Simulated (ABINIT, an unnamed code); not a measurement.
# Quasiparticle gap of BN (P6_3/mmc) in ABINIT, part 3 of 3

Wanted: ground state, empty states, screening and self-energy for BN (P6_3/mmc).

ABINIT 10.8.3; PBE and many-body steps on it, plane waves. Known limits of the many-body steps: not at the basis limit; coarse k mesh.

So far. Step 4 (Empty states on the mesh, 6×6×4 mesh, 86 bands): On this mesh the gap is 4.314 eV. Step 5 (Screening, 6×6×4 mesh, 78 bands, screening to 149.7 eV): Local fields lower ε∞ by 7 %. On a Γ-centred mesh this coarse the value itself is usually too large, while a short band sum pulls it down.

## 6. Self-energy, 6×6×4 mesh, 78 bands, screening to 149.7 eV

The self-energy is evaluated for the states that the input lists, and the levels follow from it, in one-shot runs by the linearised quasiparticle equation.

This step: G0W0 on PBE, plane waves, norm-conserving pseudopotentials.

run.abi

```
acell 3*1.0 Angstrom
rprim 
  2.503989999987 0.000000000003 0.000000000000
  -1.251994999996 2.168518950810 0.000000000000
  0.000000000000 0.000000000000 6.661200000000
ntypat 2
znucl 5 7
natom 4
typat 1 1 2 2
xred 
  0.333333333333 0.666666666667 0.250000000000
  0.666666666667 0.333333333333 0.750000000000
  0.333333333333 0.666666666667 0.750000000000
  0.666666666667 0.333333333333 0.250000000000
pp_dirpath "pseudos"
pseudos "B.upf, N.upf"
ecut 36
ngkpt 6 6 4
nshiftk 1
shiftk 0 0 0
kptopt 1
chksymbreak 0
istwfk *1
occopt 1
irdwfk 1
optdriver 4
nband 78
gwcalctyp 0
ecutsigx 36
symsigma 1
nkptgw 3
kptgw 
  0.3333333333 0.3333333333 0.5000000000
  0.5000000000 0.0000000000 0.0000000000
  0.0000000000 0.0000000000 0.0000000000
bdgw 
  7 10
  7 10
  7 10
ecuteps 5.5
irdscr 1
ppmodel 1
indata_prefix "in"
outdata_prefix "out"
tmpdata_prefix "tmp"
```

On the command line:

```console
> OMP_NUM_THREADS=1 mpirun -n 8 abinit run.abi > log
```

Numbers of over 12 decimals in the logs are rounded to 6 here.

What it wrote:

```text
.Version 10.8.3 of ABINIT. v10.8.2 released Aug 2026.

 Symmetries : space group P6_3/m m c (#194); Bravais hP (primitive hexag.)
[... echo of the input left out ...]
== DATASET  1 ==================================================================
-   mpi_nproc: 8, omp_nthreads: 1 (-1 if OMP is not activated)

--- !DatasetInfo
iteration_state: {dtset: 1, }
dimensions: {natom: 4, nkpt: 21, mband: 78, nsppol: 1, nspinor: 1, nspden: 1, mpw: 2542, }
cutoff_energies: {ecut:  36.0, pawecutdg:  -1.0, }
electrons: {nelect:   1.60000000E+01, charge:   0.00000000E+00, occopt:   1.00000000E+00, tsmear:   1.00000000E-02, }

 SIGMA: Calculation of the GW corrections

 Based on a program developped by R.W. Godby, V. Olevano, G. Onida, and L. Reining.
 Incorporated in ABINIT by V. Olevano, G.-M. Rignanese, and M. Torrent.
.Using double precision arithmetic ; gwpc =  8

[... cell and pseudopotentials left out ...]
--------------------------------------------------------------------------------

 ==== K-mesh for the wavefunctions ====
 Number of points in the irreducible wedge :    21
[... list of points left out ...]
 Together with 24 symmetry operations and time-reversal symmetry
 yields   144 points in the full Brillouin Zone.

 ==== Q-mesh for screening function ====
 Number of points in the irreducible wedge :    21
[... list of points left out ...]
 Together with 24 symmetry operations and time-reversal symmetry
 yields   144 points in the full Brillouin Zone.

 vcoul_init : cutoff-mode = AUXILIARY_FUNCTION
 q-points for optical limit:   1
     1)      0.000010    0.000020    0.000030
 setmesh: FFT mesh size selected  =    24x   24x   72
          total number of points  =        41472

 Number of electrons calculated from density =   16.0000; Expected =   16.0000
 average of density, n =  0.065550
 r_s =    1.5386
 omega_plasma =   24.6969 [eV]

 === KS Band Gaps ===
  >>>> For spin  1
   Minimum direct gap =   4.6696 [eV], located at k-point      :   0.3333  0.3333  0.5000
   Fundamental gap    =   4.3142 [eV], Top of valence bands at :   0.3333  0.3333  0.5000
                                       Bottom of conduction at :   0.5000  0.0000  0.0000
 SIGMA fundamental parameters:
 PLASMON POLE MODEL  1
 number of plane-waves for SigmaX                 2481
 number of plane-waves for SigmaC and W            151
 number of plane-waves for wavefunctions          2481
 number of bands                                    78
 number of independent spin polarizations            1
 number of spinorial components                      1
 number of k-points in IBZ                          21
 number of q-points in IBZ                          21
 number of symmetry operations                      24
 number of k-points in BZ                          144
 number of q-points in BZ                          144
 number of frequencies for dSigma/dE                 9
 frequency step for dSigma/dE [eV]                0.25
 number of omega for Sigma on real axis              0
 max omega for Sigma on real axis  [eV]           0.00
 zcut for avoiding poles [eV]                     0.10

 EPSILON^-1 parameters (SCR file):
 dimension of the eps^-1 matrix on file            151
 dimension of the eps^-1 matrix used               151
 number of plane-waves for wavefunctions          2481
 number of bands                                    78
 number of q-points in IBZ                          21
 number of frequencies                               2
 number of real frequencies                          1
 number of imag frequencies                          1

 matrix elements of self-energy operator (all in [eV])

 Perturbative Calculation

--- !SelfEnergy_ee
iteration_state: {dtset: 1, }
kpoint     : [   0.333,    0.333,    0.500, ]
spin       : 1
KS_gap     :    4.670
QP_gap     :    6.195
Delta_QP_KS:    1.526
data: !SigmaeeData |
     Band     E0 <VxcDFT>   SigX SigC(E0)      Z dSigC/dE  Sig(E)    E-E0       E
        7   2.782 -16.630 -19.896   2.589   0.807  -0.239 -17.177  -0.546   2.236
        8   2.782 -16.630 -19.896   2.589   0.807  -0.239 -17.177  -0.546   2.236
        9   7.451 -10.920  -5.627  -4.117   0.833  -0.200  -9.941   0.980   8.431
       10   7.451 -10.920  -5.627  -4.117   0.833  -0.200  -9.941   0.980   8.431

--- !SelfEnergy_ee
iteration_state: {dtset: 1, }
kpoint     : [   0.500,    0.000,    0.000, ]
spin       : 1
KS_gap     :    4.750
QP_gap     :    6.219
Delta_QP_KS:    1.468
data: !SigmaeeData |
     Band     E0 <VxcDFT>   SigX SigC(E0)      Z dSigC/dE  Sig(E)    E-E0       E
        7   1.355 -14.859 -18.586   2.683   0.807  -0.240 -15.701  -0.843   0.513
        8   2.345 -16.389 -19.872   2.714   0.805  -0.242 -17.008  -0.618   1.727
        9   7.096 -10.292  -5.356  -3.925   0.841  -0.190  -9.442   0.850   7.946
       10   8.440 -12.487  -6.975  -4.046   0.826  -0.210 -11.276   1.211   9.651

--- !SelfEnergy_ee
iteration_state: {dtset: 1, }
kpoint     : [   0.000,    0.000,    0.000, ]
spin       : 1
KS_gap     :    6.581
QP_gap     :    7.708
Delta_QP_KS:    1.127
data: !SigmaeeData |
     Band     E0 <VxcDFT>   SigX SigC(E0)      Z dSigC/dE  Sig(E)    E-E0       E
        7   1.476 -18.428 -22.714   3.367   0.814  -0.229 -19.176  -0.747   0.728
        8   1.476 -18.428 -22.714   3.367   0.814  -0.229 -19.176  -0.747   0.728
        9   8.056  -8.607  -4.485  -3.679   0.855  -0.170  -8.228   0.380   8.436
       10  13.045 -13.671  -7.109  -4.686   0.805  -0.243 -12.162   1.509  14.554

== END DATASET(S) ==============================================================
================================================================================

 -outvars: echo values of variables after computation  --------
           etotal      0.0000000000E+00
            nband          78
             nkpt          21
          spgroup         194
 [... the other variables as echoed above ...]

 Calculation completed.
```

This step gave:

```
G0W0 gap on the points computed              : 5.710 eV
starting gap on the mesh                     : 4.314 eV
k of the valence top                         : 0.3333, 0.3333, 0.5
k of the conduction bottom                   : 0.5, 0, 0
Z at the valence top                         : 0.807
Z at the conduction bottom                   : 0.841
least direct G0W0 gap on the computed points : 6.195 eV
```

The gap on the mesh goes from 4.31 eV to 5.71 eV, a correction of +1.40 eV. The start differs from the 4.43 eV found before because the two sample other k points.

Limits: finite bands, cutoff and mesh; coarse k mesh. v1 is the top filled band, c1 the lowest empty one. The levels before and after the correction (eV, zero at the valence-band top of each column):

```csv
,conduction bottom,valence top
Kohn-Sham,4.31,0.00
G0W0,5.71,0.00
```

```csv
,level,energy (eV)
Kohn-Sham,(0.333 0.333 0.5) v2-v1,0.000
Kohn-Sham,(0.333 0.333 0.5) c1-c2,4.670
Kohn-Sham,(0.5 0 0) v2,-1.427
Kohn-Sham,(0.5 0 0) v1,-0.436
Kohn-Sham,(0.5 0 0) c1,4.314
Kohn-Sham,(0.5 0 0) c2,5.659
G0W0,(0.333 0.333 0.5) v2-v1,0.000
G0W0,(0.333 0.333 0.5) c1-c2,6.195
G0W0,(0.5 0 0) v2,-1.723
G0W0,(0.5 0 0) v1,-0.509
G0W0,(0.5 0 0) c1,5.710
G0W0,(0.5 0 0) c2,7.415
```

## 8. Results

| Quantity | Value |
| --- | --- |
| PBE gap | 4.29 eV, indirect |
| G0W0 gap on the mesh | 5.71 eV |
| G0W0 gap over the zone (rigid shift) | 5.69 eV |
| GW settings | 6×6×4 mesh, 78 bands, screening to 149.7 eV, Godby-Needs plasmon pole |
| known limits | not at the basis limit; coarse k mesh |

In words: G0W0 moves the gap on the mesh from 4.31 eV to 5.71 eV (+1.40 eV), with Z of 0.81 and 0.84 at the edges. The mesh misses the band edges by 0.02 eV in all; a rigid shift gives 5.69 eV for the zone. Local fields lower the RPA ε∞ on this mesh from 4.55 to 4.23; a Γ-centred mesh this coarse tends to raise both, most where the direct gap is narrow, while a short band sum lowers them. Only 3 of the mesh's irreducible points were corrected, so a valley elsewhere could overtake. The dearest step here is «empty states on the mesh». Against experiment, by G0W0@PBE: the direct gap of 6.19 eV lies +0.21 eV from the measured 5.98 eV (exciton, quoted 2008). An exciton line or allowed optical edge lies below the quasiparticle gap by the binding energy; a forbidden edge can push the onset above it. The calculation has static nuclei and no excitons; a measured gap holds zero-point and thermal motion, which mostly lowers it. Bands and cutoff are finite, so the gap is not at the basis limit. The miss can reach some tenths of an eV and take either sign; the mesh is an error of its own. In the G0W0 run levels were corrected at 3 k points alone, so a gap called «on the mesh» is the least over those, and an edge elsewhere would be missed. The 6×6×4 mesh is coarse for this cell, which bears on the long-range parts of exchange and screening.

[Paths, hosts, dates, memory and timing lines, banners, echoed tables and standing remarks are left out of the program output.]

[Logs are printed without paths, hosts, clocks, repeated set-up lines and the standing remarks that a program may print on its own settings, such as how far it seeks lower states.]

[Runs of the session that timed out or met a known fault of the program may be left out.]

[Hosts, paths, dates, database ids (printed as entryN), source tags and the programs' standing remarks are cut or masked in the printed files.]

[G0W0 gaps are taken among the corrected bands and points alone; a level outside them can change the order at an edge.]

[Where the unnamed code stands beside ABINIT at settings called matched, ABINIT's density can come from a denser mesh and the files from another edition; pairs whose starting gaps differed by over 0.03 eV were left out, so agreement reads better than it is.]
